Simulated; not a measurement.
# Screening in SrHfO3 (P4mm)

Wanted: ε∞ of SrHfO3 (P4mm) from perturbation theory, a sum over states and the RPA step of G0W0, with cost.

Main program and level: unnamed code; linear response on LDA, plane waves, PAW.

Report form: the programs' logs are mostly left out.

## Step 1: Set-up

Symmetry: P4mm, No. 99, tetragonal system. The conventional cell has a = 4.138 Å, b = 4.138 Å, c = 4.147 Å, α = 90.00°, β = 90.00°, γ = 90.00°. Sr has 12 O at 2.82 to 3.05 Å nearest. Hf has 6 O at 2.04 to 2.10 Å nearest. Nearest to O lie 2 Hf at 2.07 Å and 4 Sr at 2.82 to 3.05 Å. O has 2 Hf at 2.04 to 2.10 Å and 4 Sr at 2.93 Å nearest. Farther neighbours and most contacts between anions are not listed.

Structure file:

```cif
data_structure
_symmetry_space_group_name_H-M 'P4mm'
_symmetry_Int_Tables_number 99
_cell_length_a 4.1381
_cell_length_b 4.1381
_cell_length_c 4.1467
_cell_angle_alpha 90.000
_cell_angle_beta 90.000
_cell_angle_gamma 90.000
_cell_volume 71.01
loop_
_atom_site_label
_atom_site_type_symbol
_atom_site_symmetry_multiplicity
_atom_site_Wyckoff_symbol
_atom_site_fract_x
_atom_site_fract_y
_atom_site_fract_z
_atom_site_occupancy
Sr1 Sr 1 b 0.50000 0.50000 0.51482 1
Hf1 Hf 1 a 0.00000 0.00000 0.99282 1
O1 O 2 c 0.50000 0.00000 0.97522 1
O2 O 1 a 0.00000 0.00000 0.48593 1
```

The cell and positions are those that the Materials Project relaxed with its own functionals (PBE, PBE+U or r2SCAN), kept fixed. Spin-orbit coupling is left out unless a step names it.

## Step 2: Response to a homogeneous field

The response to a uniform field gives ε∞, a yardstick for the screening that GW builds on its mesh.

This step: dielectric response by perturbation theory, LDA, plane waves, PAW; PAW set soft_1.

input.yaml reads:

```yaml
crystal:
  lattice:
    - [4.138109, 0.0, 0.0]
    - [0.0, 4.138109, 0.0]
    - [0.0, 0.0, 4.146736]
  atoms:
    - { symbol: Sr, position: [0.5, 0.5, 0.514816] }
    - { symbol: Hf, position: [0.0, 0.0, 0.992819] }
    - { symbol: O, position: [0.5, 0.0, 0.975217] }
    - { symbol: O, position: [0.0, 0.5, 0.975217] }
    - { symbol: O, position: [0.0, 0.0, 0.485932] }
kpoints:
  mp_grid: { grid: [6, 6, 6] }
hamiltonian:
  xc: lda
  pseudopotentials: { kind: paw, paw: { folder: soft_1 }, xc_functional: pbe }
scf:
  occupations: { method: fixed }
dielectric: {}
```

On the command line:

```
dft run input.yaml --threads 3 --pin off --max-ram 92160MiB --backend cuda --events-out ev --progress --plain --runs-dir out --devices 1 --max-vram 13GiB
```

Run time: 38 s. Hardware: 1 × NVIDIA H100 80GB HBM3 (shared by 6 runs) with 3 threads of AMD EPYC 7R13 (Zen 3), shared host; peak memory 1.6 GiB.

This step gave:

```yaml
stated_error_of_eps_infinity: 0.012
```

One over ε∞ averages 0.22, near the quarter of exact exchange in PBE0.

High-frequency dielectric tensor:

```
4.47 0.00 0.00
0.00 4.47 0.00
0.00 0.00 4.46
```

Born effective charge (e), principal values of the symmetric part by kind of site:

| atom | atoms with these values | low | middle | high | mean |
| --- | --- | --- | --- | --- | --- |
| Sr1 | 1 | 2.55 | 2.58 | 2.58 | 2.57 |
| Hf2 | 1 | 5.74 | 5.76 | 5.76 | 5.75 |
| O3 | 3 | -4.63 | -1.86 | -1.84 | -2.78 |

In full for O3:

```
-4.63  0.00  0.00
 0.00 -1.86  0.00
 0.00  0.00 -1.84
```

## Step 3: Independent-particle spectrum

The independent-particle spectrum shows where the oscillator strength lies, before excitons and local fields.

This step: independent-particle optics on LDA, plane waves, PAW; PAW set soft_1.

input.yaml, as its differences from that of step 2:

```diff
@@ -18,2 +18,4 @@
   occupations: { method: fixed }
-dielectric: {}
+  n_extra_bands: 48
+output:
+  optics: { e_range: [0, 25], de: 0.1, sigma: 0.2 }
```

Wall time 50 s (1 × NVIDIA H100 80GB HBM3 (shared by 6 runs) with 3 threads); peak memory 1.6 GiB; 2.1 min of CPU time.

This step gave:

```yaml
eps_infinity_without_local_fields_xx_yy_zz: 4.676, 4.676, 4.669
electrons_in_the_f_sum_xx_yy_zz: 32.30, 32.30, 32.31
bands_in_the_explicit_sum_the_static_value_is_completed_to_all_bands: 75
```

The sum gives ε∞ = 4.68 and 4.67 without local fields.

Independent particles, no local fields, Gaussian width 0.2 eV. The ε₂ by photon energy; read off at these points:

| photon energy (eV) | xx=yy | zz |
| --- | --- | --- |
| 3.50 | 5.2e-4 | 1.5e-4 |
| 4.00 | 0.263 | 0.188 |
| 4.50 | 1.21 | 1.07 |
| 5.00 | 3.02 | 3.07 |
| 5.50 | 4.19 | 4.29 |
| 6.00 | 5.78 | 5.75 |
| 6.50 | 9.82 | 10.1 |
| 6.60 | 9.85 | 10.1 |
| 7.00 | 6.39 | 6.19 |
| 7.50 | 3.96 | 3.84 |
| 8.00 | 3.44 | 3.31 |
| 8.50 | 2.26 | 2.06 |
| 9.00 | 2.65 | 2.80 |
| 9.50 | 4.30 | 4.46 |
| 10.00 | 4.32 | 4.46 |
| 10.50 | 4.93 | 4.96 |
| 10.60 | 4.94 | 4.94 |
| 11.00 | 3.77 | 3.77 |
| 11.50 | 2.44 | 2.38 |
| 12.00 | 2.16 | 2.06 |
| 12.50 | 1.75 | 1.64 |
| 13.00 | 0.993 | 0.949 |
| 13.50 | 1.10 | 1.04 |
| 14.00 | 1.48 | 1.46 |
| 14.50 | 1.40 | 1.41 |
| 15.00 | 1.57 | 1.60 |
| 15.50 | 1.55 | 1.56 |
| 16.00 | 1.25 | 1.28 |
| 16.50 | 1.22 | 1.24 |
| 17.00 | 1.09 | 1.11 |
| 17.50 | 1.04 | 1.09 |
| 18.00 | 1.05 | 1.09 |
| 18.50 | 0.936 | 0.892 |
| 19.00 | 1.05 | 0.995 |
| 19.50 | 1.06 | 1.03 |
| 20.00 | 1.08 | 1.16 |
| 20.50 | 1.42 | 1.48 |
| 21.00 | 1.99 | 2.09 |
| 21.50 | 2.71 | 2.63 |
| 22.00 | 2.28 | 2.40 |
| 22.50 | 2.46 | 2.31 |
| 23.00 | 2.95 | 2.99 |
| 23.40 | 3.16 | 3.14 |
| 23.50 | 3.01 | 3.01 |
| 24.00 | 1.38 | 1.31 |
| 24.50 | 1.08 | 0.972 |
| 25.00 | 0.741 | 0.720 |

The loss function has structure finer than the step of the table below, so its rows give means over 1 eV, whole bins alone (the curve runs from 0 to 25 eV). Peaks (eV: height): xx=yy 8.3: 0.335, 13.0: 0.977, 16.0: 0.658; zz 8.3: 0.351, 13.0: 1.02, 16.0: 0.636, 22.2: 0.431.

Independent particles, no local fields, Gaussian width 0.2 eV. Table of loss function by photon energy; means over each step:

| photon energy (eV) | xx=yy | zz |
| --- | --- | --- |
| 3 | 0 | 0 |
| 4 | 0.00687 | 0.00564 |
| 5 | 0.0414 | 0.0404 |
| 6 | 0.0663 | 0.0661 |
| 7 | 0.161 | 0.165 |
| 8 | 0.285 | 0.292 |
| 9 | 0.195 | 0.180 |
| 10 | 0.197 | 0.194 |
| 11 | 0.269 | 0.268 |
| 12 | 0.451 | 0.464 |
| 13 | 0.780 | 0.812 |
| 14 | 0.526 | 0.506 |
| 15 | 0.511 | 0.497 |
| 16 | 0.600 | 0.589 |
| 17 | 0.588 | 0.572 |
| 18 | 0.495 | 0.520 |
| 19 | 0.387 | 0.378 |
| 20 | 0.297 | 0.286 |
| 21 | 0.260 | 0.269 |
| 22 | 0.373 | 0.377 |
| 23 | 0.331 | 0.329 |
| 24 | 0.460 | 0.462 |

Independent particles, no local fields, Gaussian width 0.2 eV. The ε₁ by photon energy:

| photon energy (eV) | xx=yy | zz |
| --- | --- | --- |
| 0 | 4.63 | 4.62 |
| 1 | 4.69 | 4.68 |
| 2 | 4.91 | 4.90 |
| 3 | 5.39 | 5.37 |
| 4 | 6.75 | 6.70 |
| 5 | 7.78 | 7.90 |
| 6 | 7.54 | 7.50 |
| 7 | -0.150 | -0.294 |
| 8 | 0.763 | 0.643 |
| 9 | 3.17 | 3.33 |
| 10 | 1.72 | 1.67 |
| 11 | -0.825 | -0.931 |
| 12 | -0.289 | -0.282 |
| 13 | 0.174 | 0.176 |
| 14 | 0.903 | 0.945 |
| 15 | 0.771 | 0.832 |
| 16 | 0.583 | 0.613 |
| 17 | 0.824 | 0.841 |
| 18 | 1.07 | 0.928 |
| 19 | 1.28 | 1.31 |
| 20 | 1.61 | 1.70 |
| 21 | 2.00 | 1.86 |
| 22 | 0.690 | 0.641 |
| 23 | 0.554 | 0.488 |
| 24 | -0.954 | -1.03 |
| 25 | -0.457 | -0.427 |

## Step 4: RPA screening from the G0W0 run

G0W0 replaces the xc potential by the self-energy, built once from these orbitals. Only a window of levels is corrected, while the sums run over the empty bands that the input names. This step takes PAW set soft_1 files.

This step: G0W0 on LDA, plane waves, PAW; PAW set soft_1.

input.yaml, the sections that differ from step 3:

```yaml
kpoints:
  mp_grid: { grid: [4, 4, 4] }
scf:
  occupations: { method: fixed }
gw:
  n_empty_bands: 562
  ecut_chi: 230.0
  qp_bands: [v2, c2]
  qp_kpoints: band_edges
  screening: { model: contour_deformation }
# crystal, hamiltonian: as in step 3
# output: removed
```

It took 38 s on 1 × NVIDIA H100 80GB HBM3 (shared by 6 runs) with 3 threads; peak memory 2.1 GiB; 63 s of CPU time.

Numbers from this step:

- bands summed: 589
- RPA ε∞ on this mesh (eigenvalues): 4.391, 4.392, 4.392
- plane waves in the screening matrix: 587
- G0W0 gap on the mesh: 5.481 eV
- k of the valence top: -0.5, -0.5, -0.5
- k of the conduction bottom: 0, 0, 0
- starting gap on the mesh: 3.607 eV
- least direct G0W0 gap on the computed points: 5.791 eV

The gap on the mesh goes from 3.61 eV to 5.48 eV, a correction of +1.87 eV. Between the two edge states, bare exchange in place of the xc potential would open the gap by 10.68 eV, and correlation takes back 8.81 eV.

Mean over the mesh in bins of 0.25 1/Å. The static inverse dielectric function, diagonal by length of q+G:

| length of q+G (Å⁻¹) | static inverse dielectric function, diagonal |
| --- | --- |
| 0.48 | 0.280 |
| 0.79 | 0.343 |
| 0.98 | 0.382 |
| 1.24 | 0.448 |
| 1.52 | 0.518 |
| 1.74 | 0.565 |
| 1.99 | 0.620 |
| 2.26 | 0.670 |
| 2.49 | 0.710 |
| 2.75 | 0.752 |
| 3.01 | 0.786 |
| 3.25 | 0.812 |
| 3.52 | 0.838 |
| 3.77 | 0.858 |
| 4.01 | 0.874 |
| 4.26 | 0.890 |
| 4.50 | 0.903 |
| 4.75 | 0.915 |
| 5.01 | 0.926 |
| 5.25 | 0.935 |
| 5.49 | 0.943 |
| 5.75 | 0.951 |
| 6.00 | 0.957 |
| 6.25 | 0.963 |
| 6.50 | 0.968 |
| 6.75 | 0.973 |
| 7.00 | 0.977 |
| 7.25 | 0.981 |
| 7.51 | 0.984 |
| 7.70 | 0.986 |

## Step 5: The values together

Times are wall times on 1 × NVIDIA H100 80GB HBM3 (shared by 6 runs) with 3 threads of AMD EPYC 7R13 (Zen 3), shared host, good to a factor of about two.

| method | mesh | ε∞, low | middle | high | mean | time |
| --- | --- | --- | --- | --- | --- | --- |
| perturbation theory (local fields and xc kernel) | 6×6×6 (response on 216 points) | 4.46 | 4.47 | 4.47 | 4.47 | 38 s |
| sum over states (no local fields) | 6×6×6 | 4.67 | 4.68 | 4.68 | 4.67 | 50 s |
| RPA with local fields, on the GW mesh | 4×4×4 | 4.39 | 4.39 | 4.39 | 4.39 | 38 s |

## Step 6: Outcome

```yaml
perturbation_theory_local_fields_and_xc_kernel: 4.46, 4.47, 4.47
sum_over_states_no_local_fields: 4.67, 4.68, 4.68
rpa_with_local_fields_on_the_gw_mesh: 4.39, 4.39, 4.39
```

In words: Mean Born effective charge: Sr1 2.57, Hf2 5.75, O3 -2.78 e. The most distinct maxima of the ε₂ (xx=yy) lie at 6.6, 10.6 and 23.4 eV, the highest at 6.6 eV. The most distinct maxima of the loss function (xx=yy) lie at 8.3, 13.0 and 16.0 eV, the highest at 13 eV. The sum without local fields gives 4.67 in the mean against 4.47 by perturbation theory; local fields lower ε∞ and the xc kernel gives part of it back, though the sum also carries the error of its own mesh. The RPA values on the 4×4×4 mesh average 0.98 times those of perturbation theory (means 4.39 and 4.47). Without the xc kernel RPA should lie a little lower, and the mean does, by little. LDA usually puts the gap too low, which tends to raise ε∞. Ions are clamped, so the lattice part of the static constant is not in these numbers.

[Paths, hosts, dates, memory and timing lines, banners, echoed tables and standing remarks are left out of the program output.]

[Logs are printed without paths, hosts, clocks, repeated set-up lines and the standing remarks that a program may print on its own settings, such as how far it seeks lower states.]

[Runs of the session that timed out or met a known fault of the program may be left out.]

[Cells called generated may have been cut or substituted from an entry of the Crystallography Open Database or the Materials Project.]

[Hosts, paths, dates, database ids (printed as entryN), source tags and the programs' standing remarks are cut or masked in the printed files.]
